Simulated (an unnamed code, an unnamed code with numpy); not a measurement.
# Electron–phonon renormalisation of the gap of AcClO, part 4 of 5

Aim: by how much do lattice vibrations shift the gap of AcClO at 0 K and on heating?

unnamed code; DFT LDA, scalar-relativistic, plane waves, PAW.

So far. Step 4 (Linear response at Γ): The ions raise the dielectric constant from 4.12 to 15.4, as means over the axes. At Γ itself the modes leave out the LO-TO term; with it the longitudinal polar modes lie above their transverse partners. Step 5 (The crystal at rest, 6 atoms): At this level the gap is 4.33 eV on the k-mesh of the self-consistent run, which can miss the band edges.

The database entry behind the starting cell is an old determination (1949), so it need not match the best structure at ambient conditions.

## (19) Phonons, q mesh 2×2×1

This step: DFT LDA, scalar-relativistic, plane waves, PAW (unnamed code).

The input, input.yaml:

```yaml
crystal:
  lattice:
    - [4.25, 0.0, 0.0]
    - [0.0, 4.25, 0.0]
    - [0.0, 0.0, 7.08]
  atoms:
    - { symbol: Ac, position: [0.0, 0.5, 0.1761657169] }
    - { symbol: Ac, position: [0.5, 0.0, 0.8238342831] }
    - { symbol: Cl, position: [0.0, 0.5, 0.6330502621] }
    - { symbol: Cl, position: [0.5, 0.0, 0.3669497379] }
    - { symbol: O, position: [0.0, 0.0, 0.0] }
    - { symbol: O, position: [0.5, 0.5, 0.0] }
kpoints:
  mp_grid: { grid: [6, 6, 4] }
hamiltonian:
  xc: lda
scf:
  occupations: { method: fixed }
output:
  eigenvalues: true
phonons:
  method: dfpt
  qmesh: [2, 2, 1]
  temperatures: { t_max: 400, t_step: 50 }
  qpath:
    path:
      - [[0.0, 0.0, 0.0], [0.0, 0.5, 0.0], [0.5, 0.5, 0.0], [0.0, 0.0, 0.0], [0.0, 0.0, 0.5], [0.0, 0.5, 0.5], [0.5, 0.5, 0.5], [0.0, 0.0, 0.5]]
      - [[0.0, 0.5, 0.0], [0.0, 0.5, 0.5]]
      - [[0.5, 0.5, 0.0], [0.5, 0.5, 0.5]]
    npoints: 10
```

Command:

```
> dft run input.yaml --threads 16 --pin off --max-ram 61440MiB --backend cuda --events-out ev --progress --plain --runs-dir out --max-vram 78GiB
```

Numbers of over 12 decimals in the logs are rounded to 6 here.

What it wrote:

```text
[...]
Crystal: 6 atoms, lattice volume = 127.883 Å³
Basis set: ecut = 590 eV, 4193 PW (Γ), exchange–correlation on 80×80×128 points (8 copies of the dense FFT grid, shifted against one another)
Bands: 41, of which v1, the nominal top of the filled ones, is band 34 counted from 1 (33 counted from 0)
Symmetry: 16 space group operations
k-points: 30 of 144
[...]
SCF iter   1: F=—  HF=-34570.790233 eV  |F-HF|=—  |Δ(HF+E_count)|=         —  Δρ=7.09e-2  dr2=1.69e1  ethr=3.10e-3  ⟨swp⟩=9.3  Hψ=6183  notcnv=0  defer=131
[...]
SCF iter   6: F=—  HF=-34565.421832 eV  |F-HF|=—  |Δ(HF+E_count)|=   4.93e-4  Δρ=3.79e-4  dr2=2.32e-4  ethr=9.66e-6  ⟨swp⟩=3.2  Hψ=2241  notcnv=0  defer=150
[...]
SCF iter  10: F=—  HF=-34565.422064 eV  |F-HF|=—  |Δ(HF+E_count)|=   3.67e-9  Δρ=7.35e-7  dr2=6.01e-10  ethr=3.67e-11  ⟨swp⟩=2.1  Hψ=1834  notcnv=0  defer=148
[...]
SCF iter  12: F=-34565.422064 eV  HF=-34565.422064 eV  |F-HF|=0.00e0  |Δ(HF+E_count)|=    0.00e0  Δρ=3.55e-8  dr2=1.67e-12  ethr=1.00e-12  ⟨swp⟩=21.7  Hψ=10670  notcnv=0
SCF 1 converged in 12 iterations: F = -34565.422064 eV  dr2 = 1.67e-12
[...]
SCF converged after 12 iterations
Free energy (F): -34565.422064 eV
[...]
Internal energy: -34565.422064 eV  (E = F + TS)
E sigma→0 (E₀):  -34565.422064 eV
Fermi energy:    8.759086 eV
[...]
--- Band table (eV; the first three rows and the last of 30) ---
  k-point 0: bands = [... 30 lower, 7.6825, 8.3501, 8.7591, 8.7591, 13.0886, 13.5655, 14.4383, 14.7782, ... 3 higher]
  k-point 1: bands = [... 30 lower, 7.7660, 8.1134, 8.7044, 8.7044, 13.3295, 13.9495, 14.7386, 14.8255, ... 3 higher]
  k-point 2: bands = [... 30 lower, 7.8690, 7.8690, 8.6340, 8.6340, 13.9239, 14.0169, 14.6263, 14.8823, ... 3 higher]
  k-point 29: bands = [... 30 lower, 8.2666, 8.2666, 8.5853, 8.5853, 15.2669, 15.2669, 15.4165, 15.4165, ... 3 higher]
[...]
ASR residual: 2.956e-5 → 0.000e0 eV/Å²; symmetrization residual: 7.939e-10 eV/Å²
  ASR residual per site (eV/Å²): 9.05e-6 9.05e-6 2.96e-5 2.96e-5 1.79e-5 1.79e-5
[...]
--- Phonons (arbitrary-q DFPT): 3 irreducible q on the 2×2×1 mesh ---
  q = [0.0000, 0.0000, 0.0000] (star 1, of the zone-centre solve; hermiticity 1.25e-10, symmetrization 7.91e-13): -0.00 -0.00 0.00 94.65 94.65 97.56 97.56 127.25 139.03 139.11 139.11 173.43 291.97 291.97 317.35 392.10 392.10 434.82
  q = [0.0000, -0.5000, 0.0000] (star 2, 9 solved perturbations in 432 linear systems a pass and spin channel, the states on 48 of 144 k-point pairs; hermiticity 7.89e-11, symmetrization 2.32e-13): 77.59 77.59 78.89 78.89 112.38 112.38 119.27 119.27 142.84 142.84 156.74 156.74 328.70 328.70 346.20 346.20 437.52 437.52
[...]
sum rule: each row above includes the acoustic sum rule's correction from the zone centre's row sums; it moved no ω² by more than (0.55 cm⁻¹)²
  mesh force constants: q→R imaginary residual 1.11e-17; ASR residual 2.956e-5 → 0.000e0 eV/Å²; symmetrization residual 3.553e-15 eV/Å²
  interpolated dispersion: 93 rows × 18 modes
  density of states and harmonic sums: on the 16×16×9 q-mesh, interpolated from the force constants of a 2×2×1 supercell (no non-analytic term)
  largest difference from the sums on the solved wave vectors: F 4.54e-2 eV, S 1.62e-4 and C_V 4.85e-5 eV/K
  zero-point energy: 0.218328 eV/cell   skipped modes (ω ≤ 0): 44, of them read as no rigid motion or as one in doubt: 41 (1.840e-1 modes/cell left out, lowest -42.64 cm⁻¹)   left out of the sums: 1.03e-2 of the cell's modes: C_V's classical limit lies that fraction below 3 k_B per atom; for a crystal, a wire or a layer, F and S can be off by more, and a phonons.interpolated_qmesh denser along its periods is the remedy for the sampling
```

The job ended after 12 s (1 × NVIDIA GB200 with 16 threads of Arm Neoverse V2, shared host; peak memory 3.9 GiB).

This step gave:

- free energy: -34565.4221 eV
- energy per atom: -5760.9037 eV
- VBM k: 0.1667, 0.1667, 0
- lowest frequency on the path: -43.24 cm⁻¹
- zero point energy: 0.2183 eV/cell
- unstable on mesh: no
- share of imaginary modes: 0.0094
- highest frequency on the path or at a solved wavevector: 486 cm⁻¹
- mean frequency: 197.5 cm⁻¹
- edges of the widest gap between branches, on path and mesh: 173.4, 272.8 cm⁻¹, widest gap in the spectrum
- gap on the ground-state mesh: 4.330 eV
- direct gap on the ground-state mesh: 4.330 eV

No LO-TO term. Phonon branches along the path, in cm⁻¹:

```
    point  branch 1  branch 2  branch 3  branch 4  branch 15  branch 16  branch 17  branch 18
        Γ         0         0         0        95        317        392        392        435
  halfway        34        47        73        91        366        379        389        430
        X        78        78        79        79        346        346        438        438
  halfway        74        74        98        98        329        329        463        463
        M        84        84        97        97        290        290        487        487
  halfway        45        61        93        95        352        365        408        452
        Γ         0         0         0        95        317        392        392        435
  halfway       -31        21        21        90        317        392        392        435
        Z       -43        30        30        86        317        392        392        435
  halfway       -29        54        77        88        366        379        389        430
        R        58        58        78        78        346        346        437        437
  halfway        64        64        97        97        329        329        463        463
        A        86        86        97        97        290        290        487        487
  halfway        26        60        96        98        352        365        408        452
        Z       -43        30        30        86        317        392        392        435
jump to X        78        78        79        79        346        346        438        438
  halfway        69        69        78        78        346        346        437        437
        R        58        58        78        78        346        346        437        437
jump to M        84        84        97        97        290        290        487        487
  halfway        85        85        97        97        290        290        487        487
        A        86        86        97        97        290        290        487        487
```

The phonon density of states has structure finer than the step of the table below, so its rows give means over 20 cm⁻¹, whole bins alone (the curve runs from -42.5 to 488 cm⁻¹). Peaks (cm⁻¹: height): 97.5: 0.197, 137.5: 0.196, 162.5: 0.131, 327.5: 0.0798, 442.5: 0.0391.

Tetrahedra on 16 16 9, mean over bins of 5 cm⁻¹. Table of phonon density of states by wavenumber; means over each step:

```
wavenumber (cm⁻¹)  phonon density of states (1/cm⁻¹/cell)
              -20                                 0.00409
                0                                 0.00344
               20                                 0.00773
               40                                  0.0214
               60                                  0.0465
               80                                  0.0532
              100                                   0.141
              120                                  0.0826
              140                                   0.144
              160                                  0.0884
              180                                 0.00410
              200                                       0
              220                                       0
              240                                       0
              260                                  6.2e-4
              280                                  0.0275
              300                                  0.0374
              320                                  0.0509
              340                                  0.0366
              360                                  0.0278
              380                                  0.0220
              400                                  0.0182
              420                                  0.0142
              440                                  0.0317
              460                                  0.0201
```

## (20) Reference at rest, 24 atoms

System of this step: AcClO. Symmetry: P4/nmm, No. 129, tetragonal system. The conventional cell has a = 4.250 Å, b = 4.250 Å, c = 7.080 Å, α = 90.00°, β = 90.00°, γ = 90.00°. Nearest to Ac lie 4 O at 2.46 Å and 6 Cl at 3.23 to 3.85 Å. Nearest to Cl lie 6 Ac at 3.23 to 3.85 Å. Nearest to O lie 4 Ac at 2.46 Å. Farther neighbours and most contacts between anions are not listed.

The input, input.yaml:

```yaml
crystal:
  lattice:
    - [8.5, 0.0, 0.0]
    - [0.0, 8.5, 0.0]
    - [0.0, 0.0, 7.08]
  atoms:
    - { symbol: Ac, position: [0.0, 0.25, 0.1761657169] }
    - { symbol: Ac, position: [0.5, 0.25, 0.1761657169] }
    - { symbol: Ac, position: [0.0, 0.75, 0.1761657169] }
    - { symbol: Ac, position: [0.5, 0.75, 0.1761657169] }
    - { symbol: Ac, position: [0.25, 0.0, 0.8238342831] }
    - { symbol: Ac, position: [0.75, 0.0, 0.8238342831] }
    - { symbol: Ac, position: [0.25, 0.5, 0.8238342831] }
    - { symbol: Ac, position: [0.75, 0.5, 0.8238342831] }
    - { symbol: Cl, position: [0.0, 0.25, 0.6330502621] }
    - { symbol: Cl, position: [0.5, 0.25, 0.6330502621] }
    - { symbol: Cl, position: [0.0, 0.75, 0.6330502621] }
    - { symbol: Cl, position: [0.5, 0.75, 0.6330502621] }
    - { symbol: Cl, position: [0.25, 0.0, 0.3669497379] }
    - { symbol: Cl, position: [0.75, 0.0, 0.3669497379] }
    - { symbol: Cl, position: [0.25, 0.5, 0.3669497379] }
    - { symbol: Cl, position: [0.75, 0.5, 0.3669497379] }
    - { symbol: O, position: [0.0, 0.0, 0.0] }
    - { symbol: O, position: [0.5, 0.0, 0.0] }
    - { symbol: O, position: [0.0, 0.5, 0.0] }
    - { symbol: O, position: [0.5, 0.5, 0.0] }
    - { symbol: O, position: [0.25, 0.25, 0.0] }
    - { symbol: O, position: [0.75, 0.25, 0.0] }
    - { symbol: O, position: [0.25, 0.75, 0.0] }
    - { symbol: O, position: [0.75, 0.75, 0.0] }
kpoints:
  mp_grid: { grid: [2, 2, 2] }
hamiltonian:
  xc: lda
scf:
  occupations: { method: gaussian, width: 0.01 }
  n_extra_bands: 8
output:
  stress: true
  eigenvalues: true
  eigenstates:
    kpoints: [[0.0, 0.555202023, 0.5], [0.555202023, 0.0, 0.5], [0.0, 0.0, 0.0]]
```

What it wrote:

```text
[...]
Crystal: 24 atoms, lattice volume = 511.530 Å³
Basis set: ecut = 590 eV, 16625 PW (Γ)
Bands: 144, of which v1, the nominal top of the filled ones, is band 136 counted from 1 (135 counted from 0)
Symmetry: 64 space group operations
[...]
k-points: 6 of 8
[...]
Internal energy: -138261.687703 eV  (E = F + TS)
E sigma→0 (E₀):  -138261.687703 eV
Fermi energy:    10.927999 eV
[...]
--- Stress (GPa, compression-positive) ---
       -4.183492       0.000000       0.000000
       -0.000000      -4.183492       0.000000
       -0.000000       0.000000      -3.550700
  P = ⅓ Tr σ = -3.9726 GPa (-39.726 kbar)
--- Band table (eV; the first three rows and the last of 6) ---
[...]
[key lines of the parts left out:]
SCF converged after 10 iterations
Free energy (F): -138261.687703 eV
```

Wall time 3.2 s (1 × NVIDIA GB200 with 16 threads); peak memory 1.8 GiB; 7.9 s of CPU time.

The run ends at a pressure of -3.97 GPa.

## (21) Thermal line, sign 1

All modes are displaced at once by their r.m.s. amplitudes at 0 K with random signs.

The input, input.yaml:

```yaml
crystal:
  lattice:
    - [8.5, 0.0, 0.0]
    - [0.0, 8.5, 0.0]
    - [0.0, 0.0, 7.08]
  atoms:
    - { symbol: Ac, position: [-0.0083484223, 0.250212202, 0.175527764] }
    - { symbol: Ac, position: [0.5014294411, 0.2504288187, 0.1720337037] }
    - { symbol: Ac, position: [-0.0003314527, 0.7429420412, 0.1750114283] }
    - { symbol: Ac, position: [0.5020081246, 0.7541537958, 0.1737894616] }
    - { symbol: Ac, position: [0.2505278741, 0.0034148943, 0.8306158301] }
    - { symbol: Ac, position: [0.7511186016, 0.0022040591, 0.8222271155] }
    - { symbol: Ac, position: [0.2495429729, 0.5012985164, 0.8222769398] }
    - { symbol: Ac, position: [0.752260322, 0.5014900378, 0.82380626] }
    - { symbol: Cl, position: [0.0007578005, 0.2510715139, 0.6319982287] }
    - { symbol: Cl, position: [0.4922536373, 0.2388119491, 0.6422396125] }
    - { symbol: Cl, position: [0.0028816333, 0.7403682553, 0.6361430605] }
    - { symbol: Cl, position: [0.5106971445, 0.7430081381, 0.6274539964] }
    - { symbol: Cl, position: [0.2416584816, -0.0092588221, 0.362980715] }
    - { symbol: Cl, position: [0.7641623962, 0.0040689974, 0.3804099299] }
    - { symbol: Cl, position: [0.2399031373, 0.5011113893, 0.3679730052] }
    - { symbol: Cl, position: [0.7534436776, 0.5024401704, 0.370911688] }
    - { symbol: O, position: [-0.0104826515, 0.0010986839, 0.0023843543] }
    - { symbol: O, position: [0.5081548614, 0.0019753539, -0.0102063672] }
    - { symbol: O, position: [-0.0019616803, 0.5035024361, -0.0013018594] }
    - { symbol: O, position: [0.5018789764, 0.4887791107, 0.0087627365] }
    - { symbol: O, position: [0.2453880619, 0.2516948603, 0.0178767731] }
    - { symbol: O, position: [0.7505680735, 0.2439688075, 0.0088011272] }
    - { symbol: O, position: [0.2633198334, 0.74090772, 0.0011327994] }
    - { symbol: O, position: [0.7558127051, 0.7437635791, -0.0051523779] }
kpoints:
  mp_grid: { grid: [2, 2, 2] }
hamiltonian:
  xc: lda
scf:
  occupations: { method: gaussian, width: 0.01 }
  n_extra_bands: 8
output:
  stress: true
  eigenvalues: true
  eigenstates:
    kpoints: [[0.0, 0.555202023, 0.5], [0.555202023, 0.0, 0.5], [0.0, 0.0, 0.0]]
```

What it wrote:

```text
[...]
Crystal: 24 atoms, lattice volume = 511.530 Å³
Basis set: ecut = 590 eV, 16625 PW (Γ)
Bands: 144, of which v1, the nominal top of the filled ones, is band 136 counted from 1 (135 counted from 0)
Symmetry: 1 space group operations
[...]
k-points: 8
[...]
SCF iter   1: F=—  HF=-138282.969595 eV  |F-HF|=—  |Δ(HF+E_count)|=         —  Δρ=7.12e-2  dr2=6.89e1  ethr=3.10e-3  ⟨swp⟩=12.1  Hψ=6535  notcnv=0
[...]
SCF iter   6: F=—  HF=-138261.243222 eV  |F-HF|=—  |Δ(HF+E_count)|=   3.71e-3  Δρ=5.10e-4  dr2=1.47e-3  ethr=1.28e-5  ⟨swp⟩=5.2  Hψ=2018  notcnv=0  defer=37
[...]
SCF iter   9: F=—  HF=-138261.245180 eV  |F-HF|=—  |Δ(HF+E_count)|=   1.45e-3  Δρ=2.37e-5  dr2=3.22e-6  ethr=1.74e-8  ⟨swp⟩=2.8  Hψ=1874  notcnv=0  defer=24
[...]
SCF iter  11: F=-138261.245181 eV  HF=-138261.245181 eV  |F-HF|=6.61e-8  |Δ(HF+E_count)|=   5.24e-8  Δρ=4.21e-6  dr2=7.65e-8  ethr=3.68e-11  ⟨swp⟩=17.6  Hψ=8133  notcnv=0
SCF 1 converged in 11 iterations: F = -138261.245181 eV  dr2 = 7.65e-8
[...]
SCF converged after 11 iterations
Free energy (F): -138261.245181 eV
[...]
Internal energy: -138261.245181 eV  (E = F + TS)
E sigma→0 (E₀):  -138261.245181 eV
Fermi energy:    10.955661 eV
[...]
--- Stress (GPa, compression-positive) ---
       -3.305252      -0.003110       0.249190
       -0.003110      -3.513248       0.165056
        0.249190       0.165056      -2.912009
  P = ⅓ Tr σ = -3.2435 GPa (-32.435 kbar)
--- Band table (eV; the first three rows and the last of 8) ---
[...]
```

Elapsed: 3.3 s, on 1 × NVIDIA GB200 with 16 threads; peak memory 1.9 GiB.

This step gave:

```yaml
free_energy: -138261.2452 eV
pressure: -3.244 GPa
energy_per_atom: -5760.8852 eV
```

From the run's Fermi level; bands 1 to 136 are filled. Levels at the listed points:

```
    k1      k2   k3  band 134 (eV)  band 135 (eV)  band 136 (eV)  band 137 (eV)  band 138 (eV)  band 139 (eV)
     0  0.5552  0.5         -2.403         -2.237         -2.207          3.279          3.324          3.511
0.5552       0  0.5         -2.379         -2.229         -2.187          3.298           3.36          3.536
     0       0    0         -2.367         -2.225           -2.2          2.176           2.57          3.288
```

The run ends at a pressure of -3.24 GPa.

## (22) Thermal line, sign -1

The mirror configuration, which cancels the odd orders.

The input, input.yaml:

```yaml
crystal:
  lattice:
    - [8.5, 0.0, 0.0]
    - [0.0, 8.5, 0.0]
    - [0.0, 0.0, 7.08]
  atoms:
    - { symbol: Ac, position: [0.0083484223, 0.249787798, 0.1768036698] }
    - { symbol: Ac, position: [0.4985705589, 0.2495711813, 0.1802977301] }
    - { symbol: Ac, position: [0.0003314527, 0.7570579588, 0.1773200055] }
    - { symbol: Ac, position: [0.4979918754, 0.7458462042, 0.1785419722] }
    - { symbol: Ac, position: [0.2494721259, -0.0034148943, 0.8170527361] }
    - { symbol: Ac, position: [0.7488813984, -0.0022040591, 0.8254414507] }
    - { symbol: Ac, position: [0.2504570271, 0.4987014836, 0.8253916264] }
    - { symbol: Ac, position: [0.747739678, 0.4985099622, 0.8238623062] }
    - { symbol: Cl, position: [-0.0007578005, 0.2489284861, 0.6341022955] }
    - { symbol: Cl, position: [0.5077463627, 0.2611880509, 0.6238609117] }
    - { symbol: Cl, position: [-0.0028816333, 0.7596317447, 0.6299574637] }
    - { symbol: Cl, position: [0.4893028555, 0.7569918619, 0.6386465278] }
    - { symbol: Cl, position: [0.2583415184, 0.0092588221, 0.3709187608] }
    - { symbol: Cl, position: [0.7358376038, -0.0040689974, 0.3534895459] }
    - { symbol: Cl, position: [0.2600968627, 0.4988886107, 0.3659264706] }
    - { symbol: Cl, position: [0.7465563224, 0.4975598296, 0.3629877878] }
    - { symbol: O, position: [0.0104826515, -0.0010986839, -0.0023843543] }
    - { symbol: O, position: [0.4918451386, -0.0019753539, 0.0102063672] }
    - { symbol: O, position: [0.0019616803, 0.4964975639, 0.0013018594] }
    - { symbol: O, position: [0.4981210236, 0.5112208893, -0.0087627365] }
    - { symbol: O, position: [0.2546119381, 0.2483051397, -0.0178767731] }
    - { symbol: O, position: [0.7494319265, 0.2560311925, -0.0088011272] }
    - { symbol: O, position: [0.2366801666, 0.75909228, -0.0011327994] }
    - { symbol: O, position: [0.7441872949, 0.7562364209, 0.0051523779] }
kpoints:
  mp_grid: { grid: [2, 2, 2] }
hamiltonian:
  xc: lda
scf:
  occupations: { method: gaussian, width: 0.01 }
  n_extra_bands: 8
output:
  stress: true
  eigenvalues: true
  eigenstates:
    kpoints: [[0.0, 0.555202023, 0.5], [0.555202023, 0.0, 0.5], [0.0, 0.0, 0.0]]
```

What it wrote:

```text
[...]
Crystal: 24 atoms, lattice volume = 511.530 Å³
Basis set: ecut = 590 eV, 16625 PW (Γ)
Bands: 144, of which v1, the nominal top of the filled ones, is band 136 counted from 1 (135 counted from 0)
Symmetry: 1 space group operations
[...]
k-points: 8
[...]
Internal energy: -138261.256211 eV  (E = F + TS)
E sigma→0 (E₀):  -138261.256211 eV
Fermi energy:    10.964639 eV
[...]
--- Stress (GPa, compression-positive) ---
       -4.131546      -0.012732      -0.206242
       -0.012732      -3.955192      -0.209015
       -0.206242      -0.209015      -3.519314
  P = ⅓ Tr σ = -3.8687 GPa (-38.687 kbar)
--- Band table (eV; the first three rows and the last of 8) ---
[...]
[key lines of the parts left out:]
SCF converged after 11 iterations
Free energy (F): -138261.256211 eV
```

The job ended after 2.9 s (1 × NVIDIA GB200 with 16 threads; peak memory 1.9 GiB).

This step gave:

| Item | Value |
| --- | --- |
| free energy | -138261.2562 eV |
| pressure | -3.869 GPa |
| energy per atom | -5760.8857 eV |

The run ends at a pressure of -3.87 GPa.

## (23) The gap's renormalisation, supercell 2×2×1, supercell k mesh 2×2×2

Each thermal configuration displaces all atoms of the supercell along all modes at once, with r.m.s. amplitudes and random signs, and is paired with its mirror image. A pair's edges are averaged and taken against the cell at rest. The pairs give the spread. Only the first pair of displaced runs is shown.

This step: DFT LDA, scalar-relativistic, plane waves, PAW (unnamed code with numpy post-processing).

Numbers from this step:

```yaml
gap_at_rest: 4.316 eV
modes_left_out: 0
atoms: 24
zero_point_renormalisation: -63.3 meV
froehlich_term_left_out: -247.2 meV at 0 K: isotropic Froehlich term of the waves longer than the supercell, not in the shifts above
```

Fixed cell; edges from the mean electrostatic potential; means over the degenerate sets; no Froehlich term for waves longer than the supercell; rows above 0 K are left out, by a rule for cells under 30 atoms. Renormalisation, by row:

```
T (K)  pairs of lines  gap shift (meV)  standard error (meV)  valence edge (meV)  conduction edge (meV)  potential energy (meV/atom)  harmonic value (meV/atom)  pressure change (GPa)
    0               6            -63.3                   9.2                59.6                   -3.8                        18.23                       18.1                    0.4
```

[end of part 4 of 5]

[Launcher and loader lines and one remark on files are left out of these logs.]

[Logs are printed without paths, hosts, clocks, repeated set-up lines and the standing remarks that a program may print on its own settings, such as how far it seeks lower states.]

[Hosts, paths, dates, database ids (printed as entryN), source tags and the programs' standing remarks are cut or masked in the printed files.]
